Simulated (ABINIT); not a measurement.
# Excitons of PbO (P4/nmm) on ever denser meshes, part 2 of 3

Aim: follow the lowest exciton of PbO (P4/nmm) as the mesh is refined.

ABINIT 10.8.3; PBE and many-body steps on it, plane waves. Known limits of the many-body steps: not at the basis limit; no spin-orbit coupling; coarse k mesh; bindings not settled in the k mesh.

So far. Step 5 (Excitons): The lowest state lies at 1.715 eV, 0.403 eV under the direct gap. Step 6 (Triplet (no exchange term)): The lowest triplet lies at 1.711 eV; without spin-orbit coupling triplets are dark, so no spectrum is read.

The database entry behind the starting cell differs from later determinations by our own check (c about 1 % long), so it need not match the best structure at ambient conditions.

### Step 7. Beyond Tamm-Dancoff

Level of this step: Bethe-Salpeter equation on PBE with a scissors shift, plane waves, norm-conserving pseudopotentials (ABINIT).

File run.abi:

```
acell 3*1.0 Angstrom
rprim 
  3.960000000000 0.000000000000 0.000000000000
  0.000000000000 3.960000000000 0.000000000000
  0.000000000000 0.000000000000 5.070000000000
ntypat 2
znucl 82 8
natom 4
typat 1 1 2 2
xred 
  0.000000000000 0.500000000000 0.238990104021
  0.500000000000 0.000000000000 0.761009895979
  0.000000000000 0.000000000000 0.000000000000
  0.500000000000 0.500000000000 0.000000000000
pp_dirpath "pseudos"
pseudos "Pb.upf, O.upf"
ecut 42
ngkpt 4 4 2
nshiftk 1
shiftk 0 0 0
kptopt 1
chksymbreak 0
istwfk *1
occopt 1
irdwfk 1
optdriver 99
bs_calctype 1
mbpt_sciss 0.004 eV
bs_loband 24
nband 31
bs_exchange_term 1
bs_coulomb_term 11
bs_coupling 1
bs_algorithm 1
bs_freq_mesh 0 6 0.05 eV
zcut 0.15 eV
ecuteps 3.6
ecutwfn 21
inclvkb 2
irdscr 1
indata_prefix "in"
outdata_prefix "out"
tmpdata_prefix "tmp"
```

Launch:

```sh
$ OMP_NUM_THREADS=1 mpirun -n 4 abinit run.abi > log
```

Numbers of over 12 decimals in the logs are rounded to 6 here.

Output:

```text
.Version 10.8.3 of ABINIT. v10.8.2 released Aug 2026.

 Symmetries : space group P4/n m m (#129); Bravais tP (primitive tetrag.)
[... echo of the input left out ...]
== DATASET  1 ==================================================================
-   mpi_nproc: 4, omp_nthreads: 1 (-1 if OMP is not activated)

--- !DatasetInfo
iteration_state: {dtset: 1, }
dimensions: {natom: 4, nkpt: 12, mband: 31, nsppol: 1, nspinor: 1, nspden: 1, mpw: 2483, }
cutoff_energies: {ecut:  21.0, pawecutdg:  -1.0, }
electrons: {nelect:   5.60000000E+01, charge:   0.00000000E+00, occopt:   1.00000000E+00, tsmear:   1.00000000E-02, }

 Exciton: Calculation of dielectric properties by solving the Bethe-Salpeter equation
 in frequency domain and reciprocal space on a transitions basis set.
 Based on a program developed by L. Reining, V. Olevano, F. Sottile,
 S. Albrecht, and G. Onida. Incorporated in ABINIT by M. Giantomassi.

.Using double precision arithmetic ; gwpc =  8

[... cell and pseudopotentials left out ...]
--------------------------------------------------------------------------------

 ==== K-mesh for the wavefunctions ====
 Number of points in the irreducible wedge :    12
[... list of points left out ...]
 Together with 16 symmetry operations and time-reversal symmetry
 yields    32 points in the full Brillouin Zone.

 ==== Q-mesh for the screening function ====
 Number of points in the irreducible wedge :    12
[... list of points left out ...]
 Together with 16 symmetry operations and time-reversal symmetry
 yields    32 points in the full Brillouin Zone.

 vcoul_init : cutoff-mode = AUXILIARY_FUNCTION
 q-points for optical limit:   1
     1)      0.000010    0.000020    0.000030
 setmesh: FFT mesh size selected  =    24x   24x   27
[...]
q = (  0.000000  1.191007  0.000000) [r.l.u.]
 q = (  0.000000  0.000000  1.524849) [r.l.u.]
 q = (  1.191007  0.000000  0.000000) [r.l.u.]
 q = (  0.000000  1.191007  0.000000) [r.l.u.]
 q = (  0.000000  0.000000  1.524849) [r.l.u.]
 Number of electrons calculated from density =   55.9755; Expected =   56.0000
 average of density, n =  0.104329
 r_s =    1.3178
 omega_plasma =   31.1571 [eV]

. Writing resonant excitonic Hamiltonian on file out_BSR; file size=   0.00 [Gb].
. Writing coupling excitonic Hamiltonian on file out_BSC; file size=   0.00 [Gb].
. Direct diagonalization of the full excitonic Hamiltonian, Matrix size= 960
. Using LAPACK sequential version to solve FHv = ev with H positive definite.
 First excitonic eigenvalue:    1.72 [eV].
 Last  excitonic eigenvalue:    9.57 [eV].

 GW  direct gap       2.12  0.00 [eV]
 EXC direct gap       1.72  0.00 [eV]
 EXC binding energy   0.40  0.00 [eV]

 Excitonic eigenvalues up to the GW energy gap [eV]
481 (  1.72  0.00)
482 (  1.72  0.00)
483 (  1.73  0.00)
484 (  1.73  0.00)
485 (  2.03  0.00)

 Macroscopic dielectric function:
 omega [eV] <KS_RPA_nlf>  <GW_RPA_nlf>  <BSE>
   0.0000   5.7562   0.0000   5.7513   0.0000   6.5572   0.0000
   0.0500   5.7571   0.0053   5.7522   0.0053   6.5587   0.0092
   0.1000   5.7597   0.0106   5.7548   0.0106   6.5632   0.0184
[...]
0.4000   5.8130   0.0438   5.8079   0.0436   6.6563   0.0777
   0.4500   5.8284   0.0497   5.8232   0.0496   6.6835   0.0888

 Writing KS-RPA macroscopic dielectric function without local fields to file: out_RPA_NLF_MDF
 Writing GW-RPA macroscopic dielectric function without local fields to file: out_GW_NLF_MDF
 Writing EXC Macroscopic dielectric function to file: out_EXC_MDF

== END DATASET(S) ==============================================================
================================================================================

 -outvars: echo values of variables after computation  --------
           etotal      0.0000000000E+00
            nband          31
             nkpt          12
          spgroup         129
 [... the other variables as echoed above ...]

 Calculation completed.
```

It took 20 s on 4 MPI ranks of AMD EPYC 7R43, shared host; peak memory 0.57 GiB; 80 s of CPU time.

This step gave:

| Item | Value |
| --- | --- |
| direct gap of the transition levels | 2.119 eV |
| transitions in the window | 480 |
| lowest state | 1.72 eV |
| binding of the lowest state below the direct gap | 0.3986 eV |
| Coulomb term of one mesh cell | 0.4623 eV |

The binding is 0.86 times the screened Coulomb term of one mesh cell (0.46 eV), so it is not shown settled.

The lowest state lies at 1.720 eV, 0.399 eV under the direct gap.

### Step 8. Model screening

run.abi: that of step 7 with these lines changed.

```diff
@@ -28,9 +28,9 @@
 mbpt_sciss 0.004 eV
-bs_loband 24
-nband 31
+bs_loband 22
+nband 34
 bs_exchange_term 1
-bs_coulomb_term 11
-bs_coupling 1
-bs_algorithm 1
-bs_freq_mesh 0 6 0.05 eV
+bs_coulomb_term 21
+bs_coupling 0
+bs_algorithm 2
+bs_freq_mesh 0 8 0.05 eV
 zcut 0.15 eV
@@ -39,3 +39,6 @@
 inclvkb 2
-irdscr 1
+mdf_epsinf 6.48
+irdden 1
+bs_haydock_niter 300
+bs_haydock_tol -0.02 0
 indata_prefix "in"
```

Output:

```text
.Version 10.8.3 of ABINIT. v10.8.2 released Aug 2026.

 Symmetries : space group P4/n m m (#129); Bravais tP (primitive tetrag.)
[... echo of the input left out ...]
== DATASET  1 ==================================================================
-   mpi_nproc: 4, omp_nthreads: 1 (-1 if OMP is not activated)

--- !DatasetInfo
iteration_state: {dtset: 1, }
dimensions: {natom: 4, nkpt: 12, mband: 34, nsppol: 1, nspinor: 1, nspden: 1, mpw: 2483, }
cutoff_energies: {ecut:  21.0, pawecutdg:  -1.0, }
[...]
0.0500   6.7373   0.0056   6.7319   0.0056   7.8691   0.0102
   0.1000   6.7401   0.0112   6.7346   0.0111   7.8742   0.0204
[...]
0.4000   6.7962   0.0461   6.7906   0.0459   7.9773   0.0860
   0.4500   6.8125   0.0524   6.8068   0.0522   8.0074   0.0982

== END DATASET(S) ==============================================================
================================================================================

 -outvars: echo values of variables after computation  --------
           etotal      0.0000000000E+00
            nband          34
             nkpt          12
          spgroup         129
 [... the other variables as echoed above ...]

 Calculation completed.
```

It took 49 s on 4 MPI ranks; peak memory 0.57 GiB; 3.2 min of CPU time.

Numbers from this step:

```yaml
direct_gap_of_the_transition_levels: 2.119 eV
transitions_in_the_window: 1344
coulomb_term_of_one_mesh_cell: 0.4623 eV
```

### Step 9. Empty states on the mesh, 4×4×4 mesh, 44 bands

This step: DFT, PBE, plane waves, norm-conserving pseudopotentials.

File run.abi:

```
acell 3*1.0 Angstrom
rprim 
  3.960000000000 0.000000000000 0.000000000000
  0.000000000000 3.960000000000 0.000000000000
  0.000000000000 0.000000000000 5.070000000000
ntypat 2
znucl 82 8
natom 4
typat 1 1 2 2
xred 
  0.000000000000 0.500000000000 0.238990104021
  0.500000000000 0.000000000000 0.761009895979
  0.000000000000 0.000000000000 0.000000000000
  0.500000000000 0.500000000000 0.000000000000
pp_dirpath "pseudos"
pseudos "Pb.upf, O.upf"
ecut 42
ngkpt 4 4 4
nshiftk 1
shiftk 0.11 0.21 0.31
kptopt 3
chksymbreak 0
iscf -2
irdden 1
istwfk *1
nband 44
nbdbuf 4
tolwfr 1e-09
nstep 60
prtvol 0
indata_prefix "in"
outdata_prefix "out"
tmpdata_prefix "tmp"
```

Output:

```text
.Version 10.8.3 of ABINIT. v10.8.2 released Aug 2026.

 Symmetries : space group P4/n m m (#129); Bravais tP (primitive tetrag.)
[... echo of the input left out ...]
== DATASET  1 ==================================================================
-   mpi_nproc: 4, omp_nthreads: 1 (-1 if OMP is not activated)

--- !DatasetInfo
iteration_state: {dtset: 1, }
dimensions: {natom: 4, nkpt: 64, mband: 44, nsppol: 1, nspinor: 1, nspden: 1, mpw: 7014, }
cutoff_energies: {ecut:  42.0, pawecutdg:  -1.0, }
[...]
0.19465    0.19950    0.20382    0.25966    0.35178    0.44556    0.45489    0.47189
   0.50510    0.51027    0.53662    0.56595    0.65257    0.76795    0.79870    0.81239
   0.83902    0.84524    0.85092    0.86362
 prteigrs : prtvol=0 or 1, do not print more k-points.

== END DATASET(S) ==============================================================
================================================================================

 -outvars: echo values of variables after computation  --------
            nband          44
             nkpt          64
          spgroup         129
 [... the other variables as echoed above ...]

 Calculation completed.
```

Run time: 77 s. Hardware: 4 MPI ranks; peak memory 0.63 GiB.

This step gave:

```yaml
gap: 1.343 eV
k_of_the_valence_top: 0.0275, 0.0525, 0.0775
k_of_the_conduction_bottom: -0.4725, -0.4475, 0.0775
least_direct_gap: 2.312 eV
k_points_computed: 64
lowest_point_of_the_top_converged_band_above_the_valence_top: 13.22 eV
```

On this mesh the gap is 1.343 eV.

### Step 10. Denser, shifted k mesh (4×4×4)

This step: Bethe-Salpeter equation on PBE with a scissors shift, plane waves, norm-conserving pseudopotentials.

run.abi: that of step 9 with these lines changed.

```diff
@@ -22,10 +22,23 @@
 chksymbreak 0
-iscf -2
+istwfk *1
+occopt 1
+irdwfk 1
+optdriver 99
+bs_calctype 1
+mbpt_sciss 0.004 eV
+bs_loband 22
+nband 34
+bs_exchange_term 1
+bs_coulomb_term 21
+bs_coupling 0
+bs_algorithm 2
+bs_freq_mesh 0 8 0.05 eV
+zcut 0.15 eV
+ecuteps 3
+ecutwfn 21
+inclvkb 2
+mdf_epsinf 6.48
 irdden 1
-istwfk *1
-nband 44
-nbdbuf 4
-tolwfr 1e-09
-nstep 60
-prtvol 0
+bs_haydock_niter 300
+bs_haydock_tol -0.02 0
 indata_prefix "in"
```

Output:

```text
.Version 10.8.3 of ABINIT. v10.8.2 released Aug 2026.

 Symmetries : space group P4/n m m (#129); Bravais tP (primitive tetrag.)
[... echo of the input left out ...]
== DATASET  1 ==================================================================
-   mpi_nproc: 4, omp_nthreads: 1 (-1 if OMP is not activated)

--- !DatasetInfo
iteration_state: {dtset: 1, }
dimensions: {natom: 4, nkpt: 64, mband: 34, nsppol: 1, nspinor: 1, nspden: 1, mpw: 2480, }
cutoff_energies: {ecut:  21.0, pawecutdg:  -1.0, }
[...]
0.0500   6.4007   0.0044   6.3959   0.0044   7.6671   0.0086
   0.1000   6.4029   0.0088   6.3981   0.0088   7.6713   0.0172
[...]
0.4000   6.4473   0.0362   6.4424   0.0361   7.7581   0.0715
   0.4500   6.4601   0.0410   6.4551   0.0409   7.7832   0.0812

== END DATASET(S) ==============================================================
================================================================================

 -outvars: echo values of variables after computation  --------
           etotal      0.0000000000E+00
            nband          34
             nkpt          64
          spgroup         129
 [... the other variables as echoed above ...]

 Calculation completed.
```

The job ended after 3.1 min (4 MPI ranks; peak memory 1.7 GiB).

Numbers from this step:

```
direct gap of the transition levels : 2.315 eV
transitions in the window           : 2688
Coulomb term of one mesh cell       : 0.3669 eV
```

### Step 11. Empty states on the mesh, 6×6×4 mesh, 44 bands

This step: DFT, PBE, plane waves, norm-conserving pseudopotentials.

run.abi: that of step 10 with these lines changed.

```diff
@@ -17,3 +17,3 @@
 ecut 42
-ngkpt 4 4 4
+ngkpt 6 6 4
 nshiftk 1
@@ -22,23 +22,10 @@
 chksymbreak 0
+iscf -2
+irdden 1
 istwfk *1
-occopt 1
-irdwfk 1
-optdriver 99
-bs_calctype 1
-mbpt_sciss 0.004 eV
-bs_loband 22
-nband 34
-bs_exchange_term 1
-bs_coulomb_term 21
-bs_coupling 0
-bs_algorithm 2
-bs_freq_mesh 0 8 0.05 eV
-zcut 0.15 eV
-ecuteps 3
-ecutwfn 21
-inclvkb 2
-mdf_epsinf 6.48
-irdden 1
-bs_haydock_niter 300
-bs_haydock_tol -0.02 0
+nband 44
+nbdbuf 4
+tolwfr 1e-09
+nstep 60
+prtvol 0
 indata_prefix "in"
```

Output:

```text
.Version 10.8.3 of ABINIT. v10.8.2 released Aug 2026.

 Symmetries : space group P4/n m m (#129); Bravais tP (primitive tetrag.)
[... echo of the input left out ...]
== DATASET  1 ==================================================================
-   mpi_nproc: 4, omp_nthreads: 1 (-1 if OMP is not activated)

--- !DatasetInfo
iteration_state: {dtset: 1, }
dimensions: {natom: 4, nkpt: 144, mband: 44, nsppol: 1, nspinor: 1, nspden: 1, mpw: 7021, }
cutoff_energies: {ecut:  42.0, pawecutdg:  -1.0, }
[...]
0.19615    0.20109    0.20320    0.25962    0.34966    0.45070    0.45631    0.46877
   0.50801    0.51040    0.53392    0.56133    0.64859    0.77359    0.80471    0.81287
   0.83847    0.84860    0.85171    0.86165
 prteigrs : prtvol=0 or 1, do not print more k-points.

== END DATASET(S) ==============================================================
================================================================================

 -outvars: echo values of variables after computation  --------
            nband          44
             nkpt         144
          spgroup         129
 [... the other variables as echoed above ...]

 Calculation completed.
```

Wall time 3.1 min (4 MPI ranks); peak memory 0.99 GiB.

This step gave:

| Quantity | Value |
| --- | --- |
| gap | 1.293 eV |
| k of the valence top | 0.0183, 0.035, 0.0775 |
| k of the conduction bottom | -0.4817, -0.465, 0.0775 |
| least direct gap | 2.251 eV |
| k points computed | 144 |
| lowest point of the top converged band, above the valence top | 13.06 eV |

On this mesh the gap is 1.293 eV.

### Step 12. Denser, shifted k mesh (6×6×4)

This step: Bethe-Salpeter equation on PBE with a scissors shift, plane waves, norm-conserving pseudopotentials.

run.abi: that of step 11 with these lines changed.

```diff
@@ -22,10 +22,23 @@
 chksymbreak 0
-iscf -2
+istwfk *1
+occopt 1
+irdwfk 1
+optdriver 99
+bs_calctype 1
+mbpt_sciss 0.004 eV
+bs_loband 22
+nband 34
+bs_exchange_term 1
+bs_coulomb_term 21
+bs_coupling 0
+bs_algorithm 2
+bs_freq_mesh 0 8 0.05 eV
+zcut 0.15 eV
+ecuteps 3
+ecutwfn 21
+inclvkb 2
+mdf_epsinf 6.48
 irdden 1
-istwfk *1
-nband 44
-nbdbuf 4
-tolwfr 1e-09
-nstep 60
-prtvol 0
+bs_haydock_niter 300
+bs_haydock_tol -0.02 0
 indata_prefix "in"
```

Output:

```text
.Version 10.8.3 of ABINIT. v10.8.2 released Aug 2026.

 Symmetries : space group P4/n m m (#129); Bravais tP (primitive tetrag.)
[... echo of the input left out ...]
== DATASET  1 ==================================================================
-   mpi_nproc: 4, omp_nthreads: 1 (-1 if OMP is not activated)

--- !DatasetInfo
iteration_state: {dtset: 1, }
dimensions: {natom: 4, nkpt: 144, mband: 34, nsppol: 1, nspinor: 1, nspden: 1, mpw: 2479, }
cutoff_energies: {ecut:  21.0, pawecutdg:  -1.0, }
[...]
0.0500   6.3213   0.0042   6.3166   0.0042   7.5562   0.0081
   0.1000   6.3234   0.0084   6.3187   0.0084   7.5602   0.0162
[...]
0.4000   6.3657   0.0345   6.3609   0.0344   7.6419   0.0671
   0.4500   6.3779   0.0390   6.3731   0.0389   7.6655   0.0762

== END DATASET(S) ==============================================================
================================================================================

 -outvars: echo values of variables after computation  --------
           etotal      0.0000000000E+00
            nband          34
             nkpt         144
          spgroup         129
 [... the other variables as echoed above ...]

 Calculation completed.
```

The job ended after 17 min (4 MPI ranks; peak memory 3.5 GiB).

Numbers from this step:

```yaml
direct_gap_of_the_transition_levels: 2.255 eV
transitions_in_the_window: 6048
coulomb_term_of_one_mesh_cell: 0.2800 eV
```

Mean over the three Cartesian directions of q; broadening 0.15 eV; transition window only. Limits: finite bands, cutoff and mesh; no spin-orbit coupling; exciton not shown settled in the k mesh. Table of ε₂ by photon energy; read off at these points:

| photon energy (eV) | BSE | no electron-hole interaction | Kohn-Sham, no shift |
| --- | --- | --- | --- |
| 0.00 | 0 | 0 | 0 |
| 0.50 | 0.0856 | 0.0435 | 0.0437 |
| 1.00 | 0.206 | 0.0979 | 0.0982 |
| 1.50 | 0.468 | 0.186 | 0.187 |
| 2.00 | 2.07 | 0.435 | 0.440 |
| 2.50 | 4.08 | 1.29 | 1.30 |
| 3.00 | 15.6 | 3.08 | 3.11 |
| 3.50 | 13.9 | 8.38 | 8.40 |
| 4.00 | 8.95 | 10.9 | 10.9 |
| 4.25 | 7.01 | 11.4 | 11.4 |
| 4.50 | 5.55 | 11.0 | 11.0 |
| 5.00 | 4.83 | 6.94 | 6.94 |
| 5.50 | 4.37 | 5.94 | 5.93 |
| 6.00 | 4.38 | 5.11 | 5.11 |
| 6.50 | 3.61 | 5.55 | 5.55 |
| 7.00 | 2.60 | 4.90 | 4.90 |
| 7.50 | 1.82 | 3.55 | 3.54 |

(Part 2 of 3 ends here.)

[Paths, hosts, dates, memory and timing lines, banners, echoed tables and standing remarks are left out of the program output.]

[Logs are printed without paths, hosts, clocks, repeated set-up lines and the standing remarks that a program may print on its own settings, such as how far it seeks lower states.]

[Runs of the session that timed out or met a known fault of the program may be left out.]

[Hosts, paths, dates, database ids (printed as entryN), source tags and the programs' standing remarks are cut or masked in the printed files.]

[G0W0 gaps are taken among the corrected bands and points alone; a level outside them can change the order at an edge.]

[Where the unnamed code stands beside ABINIT at settings called matched, ABINIT's density can come from a denser mesh and the files from another edition; pairs whose starting gaps differed by over 0.03 eV were left out, so agreement reads better than it is.]
